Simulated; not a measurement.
# Simulated XPS, UPS and emission spectra of HfO2, part 3 of 3

Aim: the valence spectrum of HfO2 from He I to hard X-rays, and which orbitals make each feature.

DFT, PBE, plane-wave PAW, default files, scalar-relativistic (the session's first sound run).

So far. Step 3 (With spin–orbit coupling): The path shows a direct gap of 3.72 eV (valence top at X, conduction bottom at X). Step 5 (With r²SCAN): At this level the gap is 4.21 eV on the path.

## Step 6: A coarser DOS mesh

This step: DFT, PBE, plane-wave PAW, default files, scalar-relativistic.

A coarser mesh is cheaper; this run shows what it does to the DOS. The DOS is also smeared by Gaussians here, in place of tetrahedra.

input.yaml

```yaml
crystal:
  lattice:
    - [0.0, 2.5575, 2.5575]
    - [2.5575, 0.0, 2.5575]
    - [2.5575, 2.5575, 0.0]
  atoms:
    - { symbol: Hf, position: [0.0, 0.0, 0.0] }
    - { symbol: O, position: [0.75, 0.75, 0.75] }
    - { symbol: O, position: [0.25, 0.25, 0.25] }
kpoints:
  mp_grid: { grid: [10, 10, 10] }
scf:
  occupations: { method: fermi_dirac, width: 0.02 }
  n_extra_bands: 10
hamiltonian:
  xc: pbe
  pseudopotentials: { kind: paw }
output:
  forces: true
  stress: true
  dos:
    projected: true
    de: 0.05
    e_range: [-28, 12]
    nscf_kmesh: { grid: [8, 8, 8] }
    method: { smearing: { sigma: 0.1, scheme: gaussian } }
```

Run with:

```bash
$ dft run input.yaml --threads 2 --pin off --max-ram 4096MiB --backend cpu --events-out ev --progress --plain --runs-dir out
```

Numbers of over 12 decimals in the logs are rounded to 6 here.

The program printed:

```text
[...]
Crystal: 3 atoms, lattice volume = 33.456 Å³
Basis set: ecut = 420 eV, 645 PW (Γ), exchange–correlation on 50×50×50 points (8 copies of the dense FFT grid, shifted against one another)
Bands: 29, of which v1, the nominal top of the filled ones, is band 19 counted from 1 (18 counted from 0)
Symmetry: 48 space group operations
[...]
k-points: 47 of 1000
[...]
SCF iter   1: F=—  HF=-16861.406622 eV  |F-HF|=—  |Δ(HF+E_count)|=         —  Δρ=2.38e-3  dr2=1.36e-3  ethr=1.77e-3  ⟨swp⟩=5.0  Hψ=5304  notcnv=0  defer=3
[...]
SCF iter   6: F=-16861.407580 eV  HF=-16861.407580 eV  |F-HF|=6.81e-9  |Δ(HF+E_count)|=   4.31e-8  Δρ=1.85e-5  dr2=5.22e-8  ethr=2.63e-10  ⟨swp⟩=8.3  Hψ=5784  notcnv=0
SCF 1 converged in 6 iterations: F = -16861.407580 eV  dr2 = 5.22e-8
[...]
SCF converged after 6 iterations
Free energy (F): -16861.407580 eV
[...]
Internal energy: -16861.407580 eV  (E = F + TS)
E sigma→0 (E₀):  -16861.407580 eV
Fermi energy:    17.386346 eV
[...]
--- Stress (GPa, compression-positive) ---
       -2.460269      -0.000000      -0.000000
        0.000000      -2.460269       0.000000
       -0.000000       0.000000      -2.460269
  P = ⅓ Tr σ = -2.4603 GPa (-24.603 kbar)
--- Band table (eV; the first three rows and the last of 47) ---
  k-point 0: bands = [... 15 lower, 10.2960, 14.9189, 14.9189, 14.9189, 19.3479, 19.3479, 21.1023, 25.6340, ... 6 higher]
  k-point 1: bands = [... 15 lower, 10.5633, 14.6123, 14.7345, 14.7345, 19.5327, 19.5327, 21.5175, 25.1791, ... 6 higher]
  k-point 2: bands = [... 15 lower, 11.2442, 13.9255, 14.3348, 14.3348, 19.8903, 19.8903, 22.2704, 24.4647, ... 6 higher]
  k-point 46: bands = [... 15 lower, 12.7085, 13.2863, 14.1119, 15.3440, 20.0798, 20.6661, 22.2044, 22.6119, ... 6 higher]
```

The job ended after 1.6 s (2 threads of Arm Neoverse V2, shared host; peak memory 0.32 GiB; 2.9 s of CPU time).

Numbers from this step:

| Property | Result |
| --- | --- |
| free energy | -16861.4076 eV |
| Fermi energy | 17.39 eV |
| pressure | -2.460 GPa |
| gap on the k-mesh | 3.720 eV |
| share of occupied states in no projected shell | 0.003 of the occupied states in the window |

The DOS has structure finer than the step of the table below, so its rows give means over 2 eV, whole bins alone (the curve runs from -20.3 to 13.8 eV). Peaks (eV: height): total -11.0: 69.6; Hf 4f -11.0: 69.3; O 2p -4.7: 2.97, -4.2: 2.74, -2.1: 2.95, -1.3: 3.98; Hf 5d 4.5: 5.09, 4.9: 2.74, 6.8: 2.75, 8.2: 2.00; Hf 6s 9.7: 0.592, 12.3: 0.559, 12.8: 0.800, 13.4: 0.821.

* holds the states left over by the projection beside any projected weight of its own. DOS against E, zero at the valence-band maximum; means over each step; values in states/eV/cell:

| E (eV) | total | Hf 4f | O 2p | Hf 5d | Hf 6s | Hf 6p* | O 2s |
| --- | --- | --- | --- | --- | --- | --- | --- |
| -18 | 0.700 | 0.00116 | 0.00440 | 0.0682 | 0.0963 | 0.0149 | 0.514 |
| -16 | 1.30 | 0.00951 | 0.00476 | 0.153 | 0.0102 | 0.0270 | 1.09 |
| -14 | 0 | 0 | 0 | 0 | 0 | 0 | 0 |
| -12 | 4.02 | 4.01 | 0.0102 | 0.00128 | 5.0e-4 | 2.5e-4 | 0.00273 |
| -10 | 2.98 | 2.96 | 0.00760 | 0.00153 | 3.3e-4 | 2.4e-4 | 0.00475 |
| -8 | 0 | 0 | 0 | 0 | 0 | 0 | 0 |
| -6 | 0.428 | 8.0e-4 | 0.292 | 0.101 | 0.0270 | 0.00397 | 0.00311 |
| -4 | 2.50 | 0.00659 | 1.90 | 0.471 | 0.0629 | 0.0336 | 0.0256 |
| -2 | 2.35 | 0.00762 | 2.03 | 0.214 | 0.0241 | 0.0383 | 0.0289 |
| 0 | 0.721 | 0.00302 | 0.676 | 0.0271 | 0.00137 | 0.00941 | 0.00447 |
| 2 | 0 | 0 | 0 | 0 | 0 | 0 | 0 |
| 4 | 1.62 | 2.2e-4 | 0.173 | 1.40 | 0.0259 | 0.0187 | 0.00822 |
| 6 | 1.06 | 8.8e-5 | 0.0595 | 0.772 | 0.0507 | 0.0612 | 0.118 |
| 8 | 2.03 | 1.5e-4 | 0.401 | 1.32 | 0.0617 | 0.137 | 0.110 |
| 10 | 0.984 | 0 | 0.202 | 0.348 | 0.195 | 0.227 | 0.0131 |
| 12 | 0.840 | 0 | 0.0595 | 0.0230 | 0.243 | 0.490 | 0.0249 |

This run's widths, added to any smearing of the DOS itself: Gaussian 0.6 eV, Lorentzian 0.2 eV plus 0.08 an eV of depth. Table of intensity by binding energy, zero at the valence-band maximum; values in % of the maximum within 13 eV:

| binding energy (eV) | 40.8 eV | 1486.7 eV | 2150 eV | 9251.7 eV |
| --- | --- | --- | --- | --- |
| -1 | 2.78 | 0.273 | 0.284 | 0.441 |
| 0 | 17.8 | 0.434 | 0.462 | 0.902 |
| 1 | 92.1 | 1.15 | 1.36 | 4.46 |
| 2 | 75.1 | 1.24 | 1.50 | 5.18 |
| 3 | 56.4 | 1.29 | 1.56 | 5.53 |
| 4 | 76.6 | 1.91 | 2.43 | 9.63 |
| 5 | 56.3 | 2.00 | 2.50 | 9.17 |
| 6 | 15.0 | 1.66 | 1.79 | 3.77 |
| 7 | 4.18 | 2.21 | 2.25 | 2.77 |
| 8 | 2.38 | 3.81 | 3.83 | 4.11 |
| 9 | 2.34 | 8.34 | 8.36 | 8.58 |
| 10 | 4.88 | 29.3 | 29.3 | 29.4 |
| 11 | 14.3 | 99.7 | 99.7 | 99.7 |
| 12 | 5.02 | 31.2 | 31.2 | 31.5 |
| 13 | 2.17 | 8.74 | 8.78 | 9.36 |
| 14 | 2.03 | 4.08 | 4.15 | 5.19 |
| 15 | 3.37 | 2.67 | 2.83 | 5.19 |
| 16 | 9.02 | 2.89 | 3.37 | 10.4 |
| 17 | 13.8 | 3.25 | 4.00 | 15.3 |
| 18 | 6.74 | 1.82 | 2.20 | 8.16 |
| 19 | 2.61 | 0.962 | 1.10 | 3.39 |
| 20 | 1.27 | 0.620 | 0.685 | 1.70 |

Spectra as before, but with a recipe of its own (widths, and in some runs the light), which changes peak heights and what is resolved: Gaussian 0.6 eV, Lorentzian 0.2 eV plus 0.08 times the binding energy, linear light, analyser at 54.7°, Fermi edge at 77 K; some photon energies differ too.

## Step 7: Other settings

This step: DFT, PBE, plane-wave PAW, default files, scalar-relativistic; changed: basis.ecutwfc = "350 eV", crystal.symmetry = {"detect": false}, kpoints.mp_grid.shift = [0.5, 0.5, 0.5].

Other settings are tried.

input.yaml, the sections that differ from step 6:

```yaml
crystal:
  lattice:
    - [0.0, 2.5575, 2.5575]
    - [2.5575, 0.0, 2.5575]
    - [2.5575, 2.5575, 0.0]
  atoms:
    - { symbol: Hf, position: [0.0, 0.0, 0.0] }
    - { symbol: O, position: [0.75, 0.75, 0.75] }
    - { symbol: O, position: [0.25, 0.25, 0.25] }
  symmetry: { detect: false }
kpoints:
  mp_grid: { grid: [10, 10, 10], shift: [0.5, 0.5, 0.5] }
output:
  forces: true
  stress: true
  dos:
    projected: true
    de: 0.05
    e_range: [-28, 12]
    nscf_kmesh: { grid: [16, 16, 16] }
basis:
  ecutwfc: "350 eV"
# scf, hamiltonian: as in step 6
```

The program printed:

```text
Warning: basis.ecutwfc = 350 eV is below the records' recommended 420 eV, and the density's cutoff is lower with it unless basis.ecutrho_ratio is high enough to keep the records' density cutoff: compare with a run at a higher cutoff
[...]
Crystal: 3 atoms, lattice volume = 33.456 Å³
Basis set: ecut = 350 eV, 531 PW (Γ), exchange–correlation on 48×48×48 points (8 copies of the dense FFT grid, shifted against one another)
Bands: 29, of which v1, the nominal top of the filled ones, is band 19 counted from 1 (18 counted from 0)
Symmetry: 1 space group operations
k-points: 500 of 1000 (time reversal used)
[...]
SCF iter   1: F=—  HF=-16861.206089 eV  |F-HF|=—  |Δ(HF+E_count)|=         —  Δρ=5.85e-3  dr2=1.96e-3  ethr=1.77e-3  ⟨swp⟩=5.1  Hψ=55352  notcnv=0  defer=88
[...]
SCF iter   7: F=-16861.209637 eV  HF=-16861.209637 eV  |F-HF|=4.66e-9  |Δ(HF+E_count)|=   1.88e-7  Δρ=1.05e-5  dr2=1.64e-8  ethr=2.63e-10  ⟨swp⟩=7.8  Hψ=55951  notcnv=0
SCF 1 converged in 7 iterations: F = -16861.209637 eV  dr2 = 1.64e-8
[...]
SCF converged after 7 iterations
Free energy (F): -16861.209637 eV
[...]
Internal energy: -16861.209637 eV  (E = F + TS)
E sigma→0 (E₀):  -16861.209637 eV
Fermi energy:    17.388678 eV
[...]
--- Forces (eV/Å), atoms counted from 1 ---
  atom   1  Hf     0.00000018     0.00000035     0.00000095
  atom   2  O      0.00016364     0.00016358     0.00016368
  atom   3  O     -0.00016364    -0.00016372    -0.00016379
  max |Σ_I F_I| component: 8.37e-7 eV/Å
--- Stress (GPa, compression-positive) ---
       -3.290742       0.005973       0.005974
        0.005973      -3.290742       0.005974
        0.005974       0.005974      -3.290742
  P = ⅓ Tr σ = -3.2907 GPa (-32.907 kbar)
--- Band table (eV; the first three rows and the last of 500) ---
  k-point 0: bands = [... 15 lower, 10.3564, 14.8321, 14.8648, 14.8648, 19.3935, 19.3935, 21.2014, 25.4959, ... 6 higher]
  k-point 1: bands = [... 15 lower, 10.7280, 14.3440, 14.5128, 14.8783, 19.5464, 19.6774, 21.7131, 25.0199, ... 6 higher]
  k-point 2: bands = [... 15 lower, 11.4557, 13.6360, 14.0413, 14.5765, 19.8544, 20.0403, 22.3651, 24.4101, ... 6 higher]
  k-point 499: bands = [... 15 lower, 12.3637, 12.9654, 13.7233, 13.7719, 20.0444, 20.0599, 22.2613, 24.3026, ... 6 higher]
```

The job ended after 63 s (2 threads; peak memory 0.87 GiB).

Residual by cycle:

cycle, log10 residual and a bar from the least value:
```
        1       -2.7 ##############################
        2       -3.4 ##########################
        3       -4.4 ####################
        4       -5.3 ###############
        5       -5.8 ############
        6       -6.6 #######
        7       -7.8
```

The run finished with changed settings (basis.ecutwfc = "350 eV", crystal.symmetry = {"detect": false} and kpoints.mp_grid.shift = [0.5, 0.5, 0.5]); it serves as a test.

Side by side:

| quantity | this run | sound run | difference |
| --- | --- | --- | --- |
| free energy (eV) | -16861.21 | -16861.41 | 0.198 |
| energy at zero smearing (eV) | -16861.21 | -16861.41 | 0.198 |
| Fermi energy (eV) | 17.389 | 17.386 | 0.00233 |
| symmetry operations | 1 | 48 | -47 |
| pressure (GPa) | -3.2907 | -2.4603 | -0.830 |
| gap on the k-mesh (eV) | 3.8147 | 3.7204 | 0.0943 |
| share of occupied states in no projected shell (of the occupied states in the window) | 0.0029 | 0.003 | -1.0e-4 |

One result that differs is the pressure, -3.29 GPa against -2.46 GPa.

## Step 8: Other settings

This step: DFT, PBE, plane-wave PAW, default files, scalar-relativistic; changed: scf.mixing.algorithm = "msr1", scf.mixing.beta = 0.9, scf.mixing.ndim = 4.

Some settings are changed to see whether the read-outs move.

input.yaml, the sections that differ from step 7:

```yaml
crystal:
  lattice:
    - [0.0, 2.5575, 2.5575]
    - [2.5575, 0.0, 2.5575]
    - [2.5575, 2.5575, 0.0]
  atoms:
    - { symbol: Hf, position: [0.0, 0.0, 0.0] }
    - { symbol: O, position: [0.75, 0.75, 0.75] }
    - { symbol: O, position: [0.25, 0.25, 0.25] }
kpoints:
  mp_grid: { grid: [10, 10, 10] }
scf:
  occupations: { method: fermi_dirac, width: 0.02 }
  n_extra_bands: 10
  mixing: { algorithm: msr1, beta: 0.9, ndim: 4 }
# hamiltonian, output: as in step 7
# basis: removed
```

The program printed:

```text
[...]
Crystal: 3 atoms, lattice volume = 33.456 Å³
Basis set: ecut = 420 eV, 645 PW (Γ), exchange–correlation on 50×50×50 points (8 copies of the dense FFT grid, shifted against one another)
Bands: 29, of which v1, the nominal top of the filled ones, is band 19 counted from 1 (18 counted from 0)
Symmetry: 48 space group operations
[...]
k-points: 47 of 1000
[...]
SCF iter   1: F=—  HF=-16861.406622 eV  |F-HF|=—  |Δ(HF+E_count)|=         —  Δρ=2.38e-3  dr2=1.36e-3  ethr=1.77e-3  ⟨swp⟩=5.0  Hψ=5304  notcnv=0  defer=3
[...]
SCF iter   7: F=-16861.407580 eV  HF=-16861.407580 eV  |F-HF|=1.91e-8  |Δ(HF+E_count)|=   5.94e-7  Δρ=6.64e-6  dr2=1.32e-8  ethr=2.63e-10  ⟨swp⟩=7.9  Hψ=6032  notcnv=0
SCF 1 converged in 7 iterations: F = -16861.407580 eV  dr2 = 1.32e-8
[...]
SCF converged after 7 iterations
Free energy (F): -16861.407580 eV
[...]
Internal energy: -16861.407580 eV  (E = F + TS)
E sigma→0 (E₀):  -16861.407580 eV
Fermi energy:    17.386307 eV
[...]
--- Stress (GPa, compression-positive) ---
       -2.459362       0.000000       0.000000
       -0.000000      -2.459362      -0.000000
        0.000000      -0.000000      -2.459362
  P = ⅓ Tr σ = -2.4594 GPa (-24.594 kbar)
--- Band table (eV; the first three rows and the last of 47) ---
  k-point 0: bands = [... 15 lower, 10.2960, 14.9189, 14.9189, 14.9189, 19.3477, 19.3477, 21.1022, 25.6339, ... 6 higher]
  k-point 1: bands = [... 15 lower, 10.5633, 14.6123, 14.7345, 14.7345, 19.5326, 19.5326, 21.5175, 25.1789, ... 6 higher]
  k-point 2: bands = [... 15 lower, 11.2441, 13.9254, 14.3348, 14.3348, 19.8901, 19.8901, 22.2704, 24.4646, ... 6 higher]
  k-point 46: bands = [... 15 lower, 12.7084, 13.2863, 14.1119, 15.3440, 20.0797, 20.6659, 22.2042, 22.6117, ... 6 higher]
```

Wall time 3 s (2 threads); peak memory 0.32 GiB.

This step gave:

* pressure: -2.459 GPa

The DOS has structure finer than the step of the table below, so its rows give means over 1 eV, whole bins alone (the curve runs from -20.1 to 13.8 eV). Peaks (eV: height): total -11.1: 104; Hf 4f -11.1: 104; O 2p -4.8: 2.73, -4.2: 2.88, -1.3: 4.62, -0.9: 2.86; Hf 5d 4.4: 6.33, 5.0: 3.07, 6.8: 3.19, 8.1: 1.94; Hf 6s -17.4: 0.195, 6.9: 0.237, 9.6: 0.274, 13.0: 0.514.

* holds the states left over by the projection beside any projected weight of its own. Table of DOS by E, zero at the valence-band maximum; means over each step; values in states/eV/cell:

| E (eV) | total | Hf 4f | O 2p | Hf 5d | Hf 6s | Hf 6p* | O 2s |
| --- | --- | --- | --- | --- | --- | --- | --- |
| -19 | 0.00867 | 0 | 8.3e-6 | 0 | 0.00323 | 3.8e-5 | 0.00538 |
| -18 | 0.462 | 5.6e-4 | 0.00273 | 0.0168 | 0.111 | 0.00968 | 0.320 |
| -17 | 3.01 | 0.0126 | 0.0134 | 0.381 | 0.0969 | 0.0690 | 2.43 |
| -16 | 0.522 | 0.00814 | 0.00215 | 0.0436 | 0.00141 | 0.00515 | 0.461 |
| -15 | 0 | 0 | 0 | 0 | 0 | 0 | 0 |
| -14 | 0 | 0 | 0 | 0 | 0 | 0 | 0 |
| -13 | 0 | 0 | 0 | 0 | 0 | 0 | 0 |
| -12 | 0 | 0 | 0 | 0 | 0 | 0 | 0 |
| -11 | 14.0 | 13.9 | 0.0357 | 0.00563 | 0.00167 | 9.7e-4 | 0.0150 |
| -10 | 0 | 0 | 0 | 0 | 0 | 0 | 0 |
| -9 | 0 | 0 | 0 | 0 | 0 | 0 | 0 |
| -8 | 0 | 0 | 0 | 0 | 0 | 0 | 0 |
| -7 | 0 | 0 | 0 | 0 | 0 | 0 | 0 |
| -6 | 0.293 | 5.1e-4 | 0.194 | 0.0689 | 0.0253 | 0.00218 | 0.00215 |
| -5 | 2.06 | 0.00342 | 1.45 | 0.520 | 0.0540 | 0.0231 | 0.0101 |
| -4 | 2.63 | 0.00787 | 2.03 | 0.456 | 0.0767 | 0.0344 | 0.0300 |
| -3 | 1.56 | 0.00582 | 1.28 | 0.177 | 0.0406 | 0.0260 | 0.0353 |
| -2 | 2.20 | 0.00814 | 1.90 | 0.202 | 0.0200 | 0.0391 | 0.0275 |
| -1 | 2.97 | 0.00856 | 2.69 | 0.197 | 0.0139 | 0.0434 | 0.0173 |
| 0 | 0.278 | 0.00177 | 0.267 | 0.00529 | 2.2e-6 | 0.00219 | 0.00182 |
| 1 | 0 | 0 | 0 | 0 | 0 | 0 | 0 |
| 2 | 0 | 0 | 0 | 0 | 0 | 0 | 0 |
| 3 | 0 | 0 | 0 | 0 | 0 | 0 | 0 |
| 4 | 1.73 | 2.5e-4 | 0.202 | 1.45 | 0.0419 | 0.0235 | 0.0121 |
| 5 | 2.27 | 3.2e-4 | 0.190 | 2.04 | 0.0138 | 0.0192 | 0.00543 |
| 6 | 0.0676 | 0 | 0.00306 | 0.0193 | 0.0243 | 0.00258 | 0.0184 |
| 7 | 2.30 | 1.1e-4 | 0.185 | 1.44 | 0.132 | 0.205 | 0.338 |
| 8 | 1.98 | 1.7e-4 | 0.412 | 1.35 | 0.0294 | 0.114 | 0.0790 |
| 9 | 1.77 | 0 | 0.471 | 1.06 | 0.0909 | 0.119 | 0.0282 |
| 10 | 0.916 | 0 | 0.179 | 0.274 | 0.230 | 0.219 | 0.0139 |
| 11 | 0.512 | 0 | 0.0362 | 0.0260 | 0.132 | 0.315 | 0.00355 |
| 12 | 0.752 | 0 | 0.0508 | 0.0172 | 0.210 | 0.450 | 0.0233 |
| 13 | 1.35 | 0 | 0.114 | 0.0362 | 0.480 | 0.683 | 0.0370 |

This run's widths, added to any smearing of the DOS itself: Gaussian 0.6 eV, Lorentzian 0.1 eV plus 0.08 an eV of depth. Table of intensity by binding energy, zero at the valence-band maximum; values in % of the maximum within 13 eV:

| binding energy (eV) | 40.8 eV | 100 eV | 1486.7 eV | 9251.7 eV |
| --- | --- | --- | --- | --- |
| -1 | 1.81 | 0.607 | 0.223 | 0.332 |
| 0 | 13.9 | 3.45 | 0.353 | 0.663 |
| 1 | 91.2 | 20.9 | 1.06 | 3.94 |
| 2 | 71.3 | 16.3 | 1.11 | 4.46 |
| 3 | 51.0 | 11.7 | 1.10 | 4.52 |
| 4 | 74.6 | 16.3 | 1.70 | 8.41 |
| 5 | 54.9 | 11.8 | 1.77 | 8.14 |
| 6 | 13.1 | 3.77 | 1.39 | 3.05 |
| 7 | 3.24 | 2.43 | 1.85 | 2.24 |
| 8 | 1.84 | 3.49 | 3.20 | 3.41 |
| 9 | 1.86 | 7.25 | 7.04 | 7.21 |
| 10 | 4.09 | 25.8 | 25.6 | 25.8 |
| 11 | 13.7 | 99.4 | 99.4 | 99.4 |
| 12 | 4.27 | 27.7 | 27.5 | 27.7 |
| 13 | 1.77 | 7.69 | 7.39 | 7.84 |
| 14 | 1.66 | 3.93 | 3.41 | 4.22 |
| 15 | 2.81 | 3.38 | 2.21 | 4.06 |
| 16 | 8.02 | 6.07 | 2.40 | 8.23 |
| 17 | 12.8 | 8.52 | 2.75 | 12.4 |
| 18 | 5.91 | 4.22 | 1.49 | 6.36 |
| 19 | 2.18 | 1.77 | 0.779 | 2.56 |
| 20 | 1.04 | 0.957 | 0.505 | 1.29 |

Spectra as before, but with a recipe of its own (widths, and in some runs the light), which changes peak heights and what is resolved: Gaussian 0.6 eV, Lorentzian 0.1 eV plus 0.08 times the binding energy, unpolarised light, analyser at 45°, Fermi edge at 77 K; some photon energies differ too.

The two runs compared:

| quantity | this run | base run | difference |
| --- | --- | --- | --- |
| gap on the k-mesh (eV) | 3.7203 | 3.7204 | -6.6e-5 |

The gap on the k-mesh moves by 0.00 eV at most against the base run, and the converged energy is the same to the last digits.

## Step 9: Outcome

| Quantity | Value |
| --- | --- |
| least gap on the mesh and the path | 3.72 eV |
| strongest listed peak within 13 eV of the zero, at 1486.7 eV | 11.0 eV binding, mostly Hf 4f |
| Hf 5d centre of the filled part | -6.50 eV (2.1 states an atom) |
| Hf 4f centre of the filled part | -11.01 eV (14.0 states an atom) |
| PBE (4.1 s on 2 threads) | gap 3.72 eV, highest Al Kα peak within 13 eV at 11.0 eV (Hf 4f) |
| spin–orbit (49 s on 2 threads) | gap 3.72 eV, highest Al Kα peak within 13 eV at 10.1 eV (Hf 4f) |
| PBE0 (18 s on 2 threads) | gap 6.06 eV on a coarse mesh, an upper bound |
| r²SCAN (8.3 s on 2 threads) | gap 4.21 eV, highest Al Kα peak within 13 eV at 11.1 eV (Hf 4f) |
| coarse-dos (1.6 s on 2 threads) | gap 3.72 eV on a coarse mesh, an upper bound, highest Al Kα peak within 13 eV at 11.0 eV (Hf 4f) |
| other settings #2 (3 s on 2 threads) | gap 3.72 eV, highest Al Kα peak within 13 eV at 11.0 eV (Hf 4f) |

**Reading.** HfO2 is an insulator or semiconductor at the base level (gap 3.72 eV), and its valence spectrum changes with photon energy as the shells' cross sections do. At 1486.7 eV the valence spectrum has its highest listed peak within 13 eV at 11.0 eV (Hf 4f). The shell named is the one with most of the intensity, cross sections included, not always the one with most states there. With spin-orbit coupling on, the gap on the path stays within 0.02 eV. On its own mesh the hybrid gives a gap of 6.06 eV; that mesh may miss the band edges, so it is an upper bound and isn't set against the base run's. With r²SCAN, the gap on the path moves from 3.72 to 4.21 eV. With coarser mesh for the DOS, the gap stays within 0.02 eV. At 60 eV the area is led by O 2p (67 %), at 5950 eV by Hf 4f (81 %). Kohn–Sham levels aren't quasiparticle energies, so peak positions are approximate. Semilocal functionals underbind filled localised shells, so the Hf 4f peak should lie deeper in a measurement, and spin–orbit coupling splits d and f lines of heavy atoms. Each run has its own recipe for the spectra (widths, photon energies, in some runs the light), so peak heights and places can differ between runs for that reason too. Semilocal Kohn–Sham gaps are too small as a rule. Runs of this task that aren't shown: a run on the same cell and settings as one shown.

[Logs are printed without paths, hosts, clocks, repeated set-up lines and the standing remarks that a program may print on its own settings, such as how far it seeks lower states.]

[Hosts, paths, dates, database ids (printed as entryN), source tags and the programs' standing remarks are cut or masked in the printed files.]

[Maps of the electrostatic potential energy from the program leave out the sawtooth potential of an applied field or a dipole correction, so their vacuum need not be flat; work functions include it.]

[Peak lists hold at most the 14 tallest peaks of each spectrum; further lines can be left out.]
